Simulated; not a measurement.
# Bands by layer and vacuum level of the (100) face of hcp Ti (12-atom slab)

Aim: the bands that angle-resolved photoemission would see on the (100) face of hcp Ti (12-atom slab), and the vacuum level.

Method: DFT, PBEsol, plane-wave PAW, default files, scalar-relativistic.

## 1. The structure

It takes space group P6_3/mmc (No. 194, hexagonal). Conventional cell: a = 2.950 Å, b = 2.950 Å, c = 4.680 Å, α = 90.00°, β = 90.00°, γ = 120.00°. Nearest to Ti lie 12 Ti at 2.89 to 2.95 Å.

## 2. The crystal that the slab is cut from

The crystal itself, as given and without relaxation, is the reference for what the surface changes.

Contents of input.yaml:

```yaml
crystal:
  lattice:
    - [2.95, 0.0, 0.0]
    - [-1.475, 2.5547749412, 0.0]
    - [0.0, 0.0, 4.68]
  atoms:
    - { symbol: Ti, position: [0.6666666667, 0.3333333333, 0.75] }
    - { symbol: Ti, position: [0.3333333333, 0.6666666667, 0.25] }
kpoints:
  mp_grid: { grid: [12, 12, 6] }
scf:
  occupations: { method: fermi_dirac, width: 0.05 }
  n_extra_bands: 4
hamiltonian:
  xc: pbesol
  pseudopotentials: { kind: paw }
output:
  forces: true
  stress: true
```

Run with:

```sh
$ dft run input.yaml --threads 4 --pin off --max-ram 12288MiB --backend cpu --events-out ev --progress --plain --runs-dir out
```

Numbers of over 12 decimals in the logs are rounded to 6 here.

Log:

```text
scf.n_extra_bands = 4 over 12 filled bands (N_el = 24.0): the run solves 16 bands
Engine: dft, aarch64-unknown-linux-gnu
Pseudopotentials: kind: paw
Pseudopotential: Ti, paw, valence charge 12, recommended cutoff 420 eV (normal), Ti.paw
Functional definition: PBEsol
  exchange = pbesol_x
  correlation = pbesol_c
Crystal: 2 atoms, lattice volume = 35.271 Å³
Basis set: ecut = 420 eV, 687 PW (Γ), exchange–correlation on 40×40×64 points (8 copies of the dense FFT grid, shifted against one another)
Bands: 16, of which v1, the nominal top of the filled ones, is band 12 counted from 1 (11 counted from 0)
Symmetry: 24 space group operations
Space group: P63/mmc (ITA 194), of the structure as read, at distance tolerance 3.3e-5 Å
k-points: 76 of 864
Non-local potential: Ti, projectors of the file, l = 0: 3, l = 1: 2, l = 2: 3, l = 3: 1
PAW form: soft (Blöchl's): semilocal exchange-correlation on the pseudo side does not see the compensation charge
PAW frozen core: Ti, regenerated for the run's functional, and the local potential with it (the file was generated under x = pbe(κ = 0.804, μ = 0.219515), c = pbe(β = 0.066725))
PAW one-centre angular grid: Ti, 590 points (default); XC on 64 Gauss nodes
Initial density: superposition of atomic densities (neutral atoms: chi_scale 0, normalization atom), corrected by the library's trained network
Initial wavefunctions: pseudopotential atomic-orbital guess
Functional: x = pbesol(κ = 0.804, μ = 0.123457), c = pbesol(β = 0.046)
SCF iter   1: F=—  HF=-4947.772990 eV  |F-HF|=—  |Δ(HF+E_count)|=         —  Δρ=8.15e-3  dr2=1.79e-2  ethr=1.77e-3  ⟨swp⟩=4.1  Hψ=4979  notcnv=0
preconditioner: auto → none  [metal: Δε(μ)=0.038 eV  Ē_g=2.831 eV  σ=0.050 eV  W_gap=0.19  n_scr=8 (ndim 8)  ℏωp=17.7 eV  f_vac=0.000  D(μ)=2.11/eV (n_scr^D=22)  sad-step TF]
SCF iter   2: F=—  HF=-4947.767847 eV  |F-HF|=—  |Δ(HF+E_count)|=   5.14e-3  Δρ=3.58e-3  dr2=3.60e-3  ethr=7.46e-5  ⟨swp⟩=2.3  Hψ=2195  notcnv=0
SCF iter   3: F=—  HF=-4947.766885 eV  |F-HF|=—  |Δ(HF+E_count)|=   9.62e-4  Δρ=3.18e-4  dr2=1.07e-5  ethr=1.50e-5  ⟨swp⟩=3.0  Hψ=2369  notcnv=0
SCF iter   4: F=—  HF=-4947.766883 eV  |F-HF|=—  |Δ(HF+E_count)|=   2.66e-6  Δρ=3.82e-5  dr2=1.49e-7  ethr=4.48e-8  ⟨swp⟩=2.0  Hψ=2030  notcnv=0
iter 5 did not close the SCF: its close was put off for the readings that it lacked (scf_convergence_deferred on its scf_iter line)
SCF iter   5: F=-4947.766883 eV  HF=-4947.766883 eV  |F-HF|=3.12e-9  |Δ(HF+E_count)|=   2.43e-7  Δρ=4.23e-6  dr2=4.45e-9  ethr=6.19e-10  ⟨swp⟩=2.1  Hψ=1633  notcnv=0
SCF iter   6: F=-4947.766883 eV  HF=-4947.766883 eV  |F-HF|=7.19e-11  |Δ(HF+E_count)|=   1.46e-9  Δρ=6.60e-7  dr2=9.04e-11  ethr=1.85e-11  ⟨swp⟩=1.1  Hψ=3733  notcnv=0
SCF 1 converged in 6 iterations: F = -4947.766883 eV  dr2 = 9.04e-11
  greatest PAW one-centre occupation: 0.999 electrons in one spin orbital (limit 2), on the Ti atom at site 1 (counted from 0), in its partial waves of l = 0
SCF converged after 6 iterations
Free energy (F): -4947.766883 eV
Harris-Foulkes:  -4947.766883 eV  (|F-HF|=7.19e-11)
Internal energy: -4947.748465 eV  (E = F + TS)
E sigma→0 (E₀):  -4947.757674 eV
Entropy (-TS):   -0.018418 eV (-9.209 meV/atom)
Fermi energy:    13.029216 eV
--- Per-component energies (eV) ---
  E_band       = -321.526039
  E_kinetic    = 543.248628
  E_local      = -1643.087814  (includes V_loc(G=0)·N_el)
  E_nonlocal   = 18.572780
  E_hartree    = 671.303654
  E_xc         = -192.899503
  E_vxc        = -242.335999  (∫ρ·V_xc dr)
  E_paw        = -2044.686344  (= ΣΔE_a)
  E_vpaw       = -340.530894  (= ΣTr[D̂ρ^β])
  E_aug_tail   = 0.000231  (compensation charges beyond the density's cutoff)
  E_ewald      = -2300.478866
  E_core_change = 0.278769  (= ΣΔE_core)
  E_smearing   = -0.018418  (= −TS)
  E_closure    = 0.000000  (closes the sum)
  Σ components = -4947.766883   (vs F -4947.766883, Δ=0.00e0)
--- Forces (eV/Å), atoms counted from 1 ---
  atom   1  Ti     0.00000000    -0.00000000     0.00000000
  atom   2  Ti     0.00000000     0.00000000    -0.00000000
  max |Σ_I F_I| component: 3.70e-17 eV/Å
--- Stress (GPa, compression-positive) ---
       -5.659367      -0.000000       0.000000
        0.000000      -5.659367      -0.000000
        0.000000      -0.000000      -5.921610
  P = ⅓ Tr σ = -5.7468 GPa (-57.468 kbar)
```

Run time: 1.2 s. Hardware: 4 threads of Arm Neoverse V2, shared host; peak memory 0.33 GiB.

This step gave:

```
free energy             : -4947.7669 eV
energy at zero smearing : -4947.7577 eV
smearing term TS        : 0.01842 eV
Fermi energy            : 13.03 eV
symmetry operations     : 24
pressure                : -5.747 GPa
```

At this lattice the functional leaves a pressure of -5.7 GPa, which narrows the bands against the functional's own equilibrium.

The run ends at a pressure of -5.75 GPa.

## 3. Relaxation

System of this step: Ti. The cell holds 12 atoms: 12 Ti. Cell: a = 2.950 Å, b = 4.680 Å, c = 27.625 Å, α = 90.0°, β = 90.0°, γ = 90.0°. It derives from Ti. How the cell was made: stoichiometric; both faces alike. Regions: L1, 1 atom (1 Ti); L2, 1 atom (1 Ti); L3, 1 atom (1 Ti); mid, 4 atoms (4 Ti); rest, 5 atoms (5 Ti). Vacuum lies along c.

The cut or typed positions aren't at rest, and spectra shift with geometry, so the relaxation comes first. 4 atoms are held to stand for the bulk.

Contents of input.yaml:

```yaml
crystal:
  lattice:
    - [2.95, 0.0, 0.0]
    - [0.0, 4.68, 0.0]
    - [0.0, 0.0, 27.6254663529]
  atoms:
    - { symbol: Ti, position: [1.0, 0.25, 0.746610612] }
    - { symbol: Ti, position: [0.5, 0.75, 0.715784286] }
    - { symbol: Ti, position: [0.5, 0.25, 0.654131633] }
    - { symbol: Ti, position: [1.0, 0.75, 0.623305306] }
    - { symbol: Ti, position: [1.0, 0.25, 0.561652653] }
    - { symbol: Ti, position: [0.5, 0.75, 0.530826327] }
    - { symbol: Ti, position: [0.5, 0.25, 0.469173673] }
    - { symbol: Ti, position: [1.0, 0.75, 0.438347347] }
    - { symbol: Ti, position: [1.0, 0.25, 0.376694694] }
    - { symbol: Ti, position: [0.5, 0.75, 0.345868367] }
    - { symbol: Ti, position: [0.5, 0.25, 0.284215714] }
    - { symbol: Ti, position: [1.0, 0.75, 0.253389388] }
kpoints:
  mp_grid: { grid: [10, 6, 1] }
scf:
  occupations: { method: fermi_dirac, width: 0.05 }
  n_extra_bands: 11
hamiltonian:
  xc: pbesol
  pseudopotentials: { kind: paw }
output:
  forces: true
  write_potential: true
  volumetric_format: []
relax:
  f_tol: 0.03
  max_steps: 45
  constraints: [{ sites: [4, 5, 6, 7] }]
```

Log:

```text
[...]
Crystal: 12 atoms, lattice volume = 381.397 Å³
Basis set: ecut = 420 eV, 7439 PW (Γ), exchange–correlation on 40×64×384 points (8 copies of the dense FFT grid, shifted against one another)
Bands: 83, of which v1, the nominal top of the filled ones, is band 72 counted from 1 (71 counted from 0)
Symmetry: 8 space group operations
[...]
k-points: 24 of 60
[...]
SCF iter   1: F=—  HF=-29682.738821 eV  |F-HF|=—  |Δ(HF+E_count)|=         —  Δρ=7.67e-3  dr2=4.31e-1  ethr=1.77e-3  ⟨swp⟩=10.5  Hψ=9316  notcnv=0
[...]
SCF iter   6: F=-29682.709275 eV  HF=-29682.709278 eV  |F-HF|=3.20e-6  |Δ(HF+E_count)|=   1.91e-5  Δρ=4.26e-5  dr2=1.66e-5  ethr=1.56e-8  ⟨swp⟩=15.2  Hψ=20055  notcnv=0
SCF 1 converged in 6 iterations: F = -29682.709275 eV  dr2 = 1.66e-5
[...]
relax step   1: F+E_penalty+E_count = -29682.70927484 eV  Δ(F+E_penalty+E_count) = +0.000e0 eV  max|allowed force component| = 6.229e-1 eV/Å  Δτ_max = 0.0000 Å  (6 SCF iters, dr2 threshold 2.25e-5 eV, accepted)
[...]
SCF iter   1: F=—  HF=-29683.166445 eV  |F-HF|=—  |Δ(HF+E_count)|=         —  Δρ=1.54e-2  dr2=5.56e0  ethr=3.10e-3  ⟨swp⟩=5.7  Hψ=4562  notcnv=0
[...]
SCF iter   8: F=-29682.905077 eV  HF=-29682.905079 eV  |F-HF|=1.74e-6  |Δ(HF+E_count)|=   1.30e-6  Δρ=2.53e-5  dr2=4.70e-6  ethr=1.68e-8  ⟨swp⟩=13.2  Hψ=18202  notcnv=0
SCF 2 converged in 8 iterations: F = -29682.905077 eV  dr2 = 4.70e-6
relax step   2: F+E_penalty+E_count = -29682.90507713 eV  Δ(F+E_penalty+E_count) = -1.958e-1 eV  max|allowed force component| = 1.820e-1 eV/Å  Δτ_max = 0.1947 Å  (8 SCF iters, dr2 threshold 2.42e-5 eV, accepted)
SCF iter   1: F=—  HF=-29683.299947 eV  |F-HF|=—  |Δ(HF+E_count)|=         —  Δρ=1.97e-2  dr2=2.18e1  ethr=3.10e-3  ⟨swp⟩=5.4  Hψ=4632  notcnv=0
[...]
SCF iter   9: F=-29682.930160 eV  HF=-29682.930161 eV  |F-HF|=1.33e-7  |Δ(HF+E_count)|=   7.71e-7  Δρ=9.06e-6  dr2=4.09e-7  ethr=1.44e-9  ⟨swp⟩=13.8  Hψ=18241  notcnv=0
SCF 3 converged in 9 iterations: F = -29682.930160 eV  dr2 = 4.09e-7
[...]
relax step   3: F+E_penalty+E_count = -29682.93016045 eV  Δ(F+E_penalty+E_count) = -2.508e-2 eV  max|allowed force component| = 1.162e-1 eV/Å  Δτ_max = 0.1431 Å  (9 SCF iters, dr2 threshold 2.07e-6 eV, accepted)
[...]
relax step   4: F+E_penalty+E_count = -29682.93896269 eV  Δ(F+E_penalty+E_count) = -8.802e-3 eV  max|allowed force component| = 2.320e-2 eV/Å  Δτ_max = 0.0426 Å  (7 SCF iters, dr2 threshold 1.15e-6 eV, accepted)
[...]
SCF iter   3: F=-29682.938963 eV  HF=-29682.938963 eV  |F-HF|=6.49e-9  |Δ(HF+E_count)|=   2.59e-8  Δρ=3.64e-6  dr2=7.90e-8  ethr=6.94e-11  ⟨swp⟩=9.5  Hψ=15059  notcnv=0
SCF 5 converged in 3 iterations: F = -29682.938963 eV  dr2 = 7.90e-8
relax step   5: F+E_penalty+E_count = -29682.93896313 eV  Δ(F+E_penalty+E_count) = -4.403e-7 eV  max|allowed force component| = 2.312e-2 eV/Å  Δτ_max = 0.0000 Å  (3 SCF iters, accepted)
NSCF: frozen V_eff on 24 k-points
the search or the solves at the SCF's close seem to have found levels that the self-consistency loop had missed (the run counts 2). By its estimate they hold 2.67e-8 electrons. The energies and the density leave them out; if the run goes on with those levels, later outputs use occupations computed again with them
WARN: The output density's exchange-correlation potential varies sharply where the density is thin. Do not read a vacuum level from v_tot or v_xc, or from such a field of the output density. On a cell that repeats whose density bears no net charge and no dipole along the vacuum's axis use v_es (v_loc + v_h of the components); under efield.dipole_correction with no amplitude use v_es + v_field, which holds any externa [...]
SCF converged after 3 iterations
Free energy (F): -29682.938963 eV
[...]
Internal energy: -29682.791036 eV  (E = F + TS)
E sigma→0 (E₀):  -29682.864999 eV
Entropy (-TS):   -0.147927 eV (-12.327 meV/atom)
Fermi energy:    5.502408 eV
[...]
--- Forces (eV/Å), atoms counted from 1 ---
  atom   1  Ti    -0.00000000     0.00000000     0.01110794
  atom   2  Ti     0.00000000    -0.00000000    -0.00223826
  atom   3  Ti     0.00000000     0.00000000    -0.00546729
  atom   4  Ti     0.00000000    -0.00000000     0.02312200
  atom   5  Ti    -0.00000000     0.00000000    -0.27408085
  atom   6  Ti    -0.00000000    -0.00000000    -0.08733736
  atom   7  Ti    -0.00000000     0.00000000     0.08733736
  atom   8  Ti     0.00000000    -0.00000000     0.27408085
  atom   9  Ti    -0.00000000     0.00000000    -0.02312200
  atom  10  Ti    -0.00000000    -0.00000000     0.00546729
  atom  11  Ti    -0.00000000     0.00000000     0.00223826
  atom  12  Ti     0.00000000    -0.00000000    -0.01110794
  max |Σ_I F_I| component: 2.98e-27 eV/Å
--- Band table (eV; the first three rows and the last of 24) ---
  k-point 0: bands = [... 68 lower, 5.5401, 5.6753, 5.7164, 5.9652, 6.0396, 6.0442, 6.1374, 6.2260, ... 7 higher]
  k-point 1: bands = [... 68 lower, 5.4517, 5.6272, 5.7314, 6.0220, 6.1097, 6.1404, 6.1504, 6.1718, ... 7 higher]
  k-point 2: bands = [... 68 lower, 5.4298, 5.6929, 5.7464, 5.7896, 5.8754, 5.8944, 5.9423, 5.9757, ... 7 higher]
  k-point 23: bands = [... 68 lower, 4.9009, 4.9009, 5.1760, 5.1760, 5.4599, 5.4599, 5.7086, 5.7086, ... 7 higher]
--- Relaxed structure (5 steps of the walk, 5 accepted, 0 SCFs on fresh bases) ---
  F+E_penalty+E_count = -29682.93896313 eV   max|allowed force component| = 2.312e-2 eV/Å
  atoms:
    - { symbol: Ti, position: [1.0, 0.250000, 0.735989] }
    - { symbol: Ti, position: [0.5, 0.750000, 0.708112] }
    - { symbol: Ti, position: [0.5, 0.250000, 0.651199] }
    - { symbol: Ti, position: [1.0, 0.750000, 0.620766] }
    - { symbol: Ti, position: [1.0, 0.250000, 0.561652653] }
    - { symbol: Ti, position: [0.5, 0.750000, 0.530826327] }
    - { symbol: Ti, position: [0.5, 0.250000, 0.469174] }
    - { symbol: Ti, position: [1.0, 0.750000, 0.438347347] }
    - { symbol: Ti, position: [1.0, 0.250000, 0.379234] }
    - { symbol: Ti, position: [0.5, 0.750000, 0.348801] }
    - { symbol: Ti, position: [0.5, 0.250000, 0.291888] }
    - { symbol: Ti, position: [1.0, 0.750000, 0.264011] }
```

The job ended after 53 s (4 threads; peak memory 1.3 GiB).

Step by step:

```csv
step,energy less that of the first step (eV),largest force component (eV/Å)
1,0.0000,0.6229
2,-0.1958,0.1820
3,-0.2209,0.1162
4,-0.2297,0.0232
5,-0.2297,0.0231
```

The run keeps the 8 symmetry operations that it works with, so distortions that break them were not tested.

The atoms that moved most (Å):

```csv
atom,dx,dy,dz,length
Ti1,0.000,0.000,-0.293,0.293
Ti12,0.000,0.000,0.293,0.293
Ti11,0.000,0.000,0.212,0.212
Ti2,0.000,0.000,-0.212,0.212
Ti10,0.000,0.000,0.081,0.081
Ti3,0.000,0.000,-0.081,0.081
Ti4,0.000,0.000,-0.070,0.070
Ti9,0.000,0.000,0.070,0.070
```

Numbers from this step:

```
free energy               : -29682.9390 eV
energy at zero smearing   : -29682.8650 eV
smearing term TS          : 0.1479 eV
Fermi energy              : 5.502 eV
symmetry operations       : 8
work function, upper face : 4.024 eV
work function, lower face : 4.024 eV
```

The relaxation ends 19 meV an atom lower, with a largest force component of 0.023 eV/Å on the free atoms.

## 4. Layer-resolved bands, DOS and potential

The main run: bands along the zone's path, each state's share in the top and middle regions, the DOS and the planar potential.

Contents of input.yaml:

```yaml
crystal:
  lattice:
    - [2.95, 0.0, 0.0]
    - [0.0, 4.68, 0.0]
    - [0.0, 0.0, 27.6254663529]
  atoms:
    - { symbol: Ti, position: [1.0, 0.25, 0.7359889705] }
    - { symbol: Ti, position: [0.5, 0.75, 0.7081117666] }
    - { symbol: Ti, position: [0.5, 0.25, 0.6511986264] }
    - { symbol: Ti, position: [1.0, 0.75, 0.6207655996] }
    - { symbol: Ti, position: [1.0, 0.25, 0.561652653] }
    - { symbol: Ti, position: [0.5, 0.75, 0.530826327] }
    - { symbol: Ti, position: [0.5, 0.25, 0.469173673] }
    - { symbol: Ti, position: [1.0, 0.75, 0.438347347] }
    - { symbol: Ti, position: [1.0, 0.25, 0.3792344004] }
    - { symbol: Ti, position: [0.5, 0.75, 0.3488013736] }
    - { symbol: Ti, position: [0.5, 0.25, 0.2918882334] }
    - { symbol: Ti, position: [1.0, 0.75, 0.2640110295] }
kpoints:
  mp_grid: { grid: [12, 8, 1] }
scf:
  occupations: { method: fermi_dirac, width: 0.05 }
  n_extra_bands: 13
hamiltonian:
  xc: pbesol
  pseudopotentials: { kind: paw }
output:
  forces: true
  write_potential: true
  volumetric_format: []
  efg: { contact_densities: true }
  dos:
    projected: true
    de: 0.05
    e_range: [-30, 12]
    method: { smearing: { sigma: 0.15, scheme: gaussian } }
  eigenstates:
    kpoints:
      - [0.5, 0.0, 0.0]
      - [0.45833333, 0.0, 0.0]
      - [0.41666667, 0.0, 0.0]
      - [0.375, 0.0, 0.0]
      - [0.33333333, 0.0, 0.0]
      - [0.29166667, 0.0, 0.0]
      # [... 28 more points ...]
      - [0.5, 0.16666667, 0.0]
      - [0.5, 0.08333333, 0.0]
    e_range: [-8.0, 4.0]
    unfold:
      supercell_matrix: [[1, 0, 0], [0, 1, 0], [0, 0, 1]]
      layers:
        axis: 3
        edges: [0.119217, 0.364018, 0.399992, 0.600008, 0.635981, 0.880782]
```

Log:

```text
[...]
Crystal: 12 atoms, lattice volume = 381.397 Å³
Basis set: ecut = 420 eV, 7439 PW (Γ), exchange–correlation on 40×64×384 points (8 copies of the dense FFT grid, shifted against one another)
Bands: 85, of which v1, the nominal top of the filled ones, is band 72 counted from 1 (71 counted from 0)
Symmetry: 8 space group operations
[...]
k-points: 35 of 96
[...]
SCF iter   1: F=—  HF=-29682.955336 eV  |F-HF|=—  |Δ(HF+E_count)|=         —  Δρ=7.43e-3  dr2=5.28e-1  ethr=1.77e-3  ⟨swp⟩=10.2  Hψ=13858  notcnv=0
[...]
SCF iter   9: F=-29682.931815 eV  HF=-29682.931815 eV  |F-HF|=1.01e-9  |Δ(HF+E_count)|=   5.86e-8  Δρ=1.63e-6  dr2=1.14e-8  ethr=6.94e-11  ⟨swp⟩=15.1  Hψ=21238  notcnv=0
SCF 1 converged in 9 iterations: F = -29682.931815 eV  dr2 = 1.14e-8
[...]
SCF converged after 9 iterations
Free energy (F): -29682.931815 eV
[...]
Internal energy: -29682.775985 eV  (E = F + TS)
E sigma→0 (E₀):  -29682.853900 eV
Entropy (-TS):   -0.155830 eV (-12.986 meV/atom)
Fermi energy:    5.503426 eV
[...]
--- Forces (eV/Å), atoms counted from 1 ---
  atom   1  Ti     0.00000000     0.00000000     0.02021346
  atom   2  Ti     0.00000000     0.00000000    -0.02503538
  atom   3  Ti     0.00000000    -0.00000000     0.00313912
  atom   4  Ti    -0.00000000    -0.00000000     0.02745573
  atom   5  Ti    -0.00000000    -0.00000000    -0.26838895
  atom   6  Ti    -0.00000000     0.00000000    -0.07459848
  atom   7  Ti     0.00000000    -0.00000000     0.07459848
  atom   8  Ti     0.00000000     0.00000000     0.26838895
  atom   9  Ti     0.00000000     0.00000000    -0.02745573
  atom  10  Ti    -0.00000000     0.00000000    -0.00313912
  atom  11  Ti     0.00000000    -0.00000000     0.02503538
  atom  12  Ti    -0.00000000    -0.00000000    -0.02021346
  max |Σ_I F_I| component: 1.04e-17 eV/Å
--- PAW observables at the nuclei: V_zz in 10²¹ V/m², potentials from the cell's mean, atoms counted from 1 ---
  atom   1  Ti V_zz =    -4.151381   η = 0.7561   by run symmetry: allowed
            electrostatic potential = -2522.658276 V   contact ρ = 56645.879359 e/Å³
  atom   2  Ti V_zz =    -1.034866   η = 0.6197   by run symmetry: allowed
            electrostatic potential = -2523.030631 V   contact ρ = 56645.800394 e/Å³
  atom   3  Ti V_zz =    +1.509191   η = 0.7357   by run symmetry: allowed
            electrostatic potential = -2523.228642 V   contact ρ = 56646.013851 e/Å³
  atom   4  Ti V_zz =    +1.796847   η = 0.2047   by run symmetry: allowed
            electrostatic potential = -2523.106543 V   contact ρ = 56645.755115 e/Å³
  atom   5  Ti V_zz =    +1.666060   η = 0.3792   by run symmetry: allowed
            electrostatic potential = -2523.084047 V   contact ρ = 56645.494071 e/Å³
  atom   6  Ti V_zz =    +1.709149   η = 0.0441   by run symmetry: allowed
            electrostatic potential = -2523.047848 V   contact ρ = 56645.276808 e/Å³
  atom   7  Ti V_zz =    +1.709149   η = 0.0441   by run symmetry: allowed
            electrostatic potential = -2523.047848 V   contact ρ = 56645.276808 e/Å³
  atom   8  Ti V_zz =    +1.666060   η = 0.3792   by run symmetry: allowed
            electrostatic potential = -2523.084047 V   contact ρ = 56645.494071 e/Å³
  atom   9  Ti V_zz =    +1.796847   η = 0.2047   by run symmetry: allowed
            electrostatic potential = -2523.106543 V   contact ρ = 56645.755115 e/Å³
  atom  10  Ti V_zz =    +1.509191   η = 0.7357   by run symmetry: allowed
            electrostatic potential = -2523.228642 V   contact ρ = 56646.013851 e/Å³
  atom  11  Ti V_zz =    -1.034866   η = 0.6197   by run symmetry: allowed
            electrostatic potential = -2523.030631 V   contact ρ = 56645.800394 e/Å³
  atom  12  Ti V_zz =    -4.151381   η = 0.7561   by run symmetry: allowed
            electrostatic potential = -2522.658276 V   contact ρ = 56645.879359 e/Å³
--- Band table (eV; the first three rows and the last of 35) ---
  k-point 0: bands = [... 68 lower, 5.5392, 5.6738, 5.7114, 5.9619, 6.0388, 6.0415, 6.1328, 6.2222, ... 9 higher]
  k-point 1: bands = [... 68 lower, 5.5384, 5.5947, 5.7091, 6.0336, 6.0442, 6.1106, 6.1744, 6.1975, ... 9 higher]
  k-point 2: bands = [... 68 lower, 5.4327, 5.6805, 5.7588, 5.9256, 6.0391, 6.0674, 6.0960, 6.0961, ... 9 higher]
  k-point 34: bands = [... 68 lower, 4.8967, 4.8967, 5.1736, 5.1736, 5.4558, 5.4558, 5.7074, 5.7074, ... 9 higher]
```

Elapsed: 40 s, on 4 threads; peak memory 1.6 GiB.

Numbers from this step:

| Property | Result |
| --- | --- |
| free energy | -29682.9318 eV |
| energy at zero smearing | -29682.8539 eV |
| smearing term TS | 0.1558 eV |
| Fermi energy | 5.503 eV |
| zero of energy | Fermi level |
| share of occupied states in no projected shell | 0.0322 of the occupied states in the window |
| DOS at the Fermi level | 18.67 states/eV/cell |
| work function, upper face | 4.027 eV |
| work function, lower face | 4.027 eV |

(Part 1 of 2 ends here.)

[Logs are printed without paths, hosts, clocks, repeated set-up lines and the standing remarks that a program may print on its own settings, such as how far it seeks lower states.]

[Hosts, paths, dates, database ids (printed as entryN), source tags and the programs' standing remarks are cut or masked in the printed files.]

[Maps of the electrostatic potential energy from the program leave out the sawtooth potential of an applied field or a dipole correction, so their vacuum need not be flat; work functions include it.]
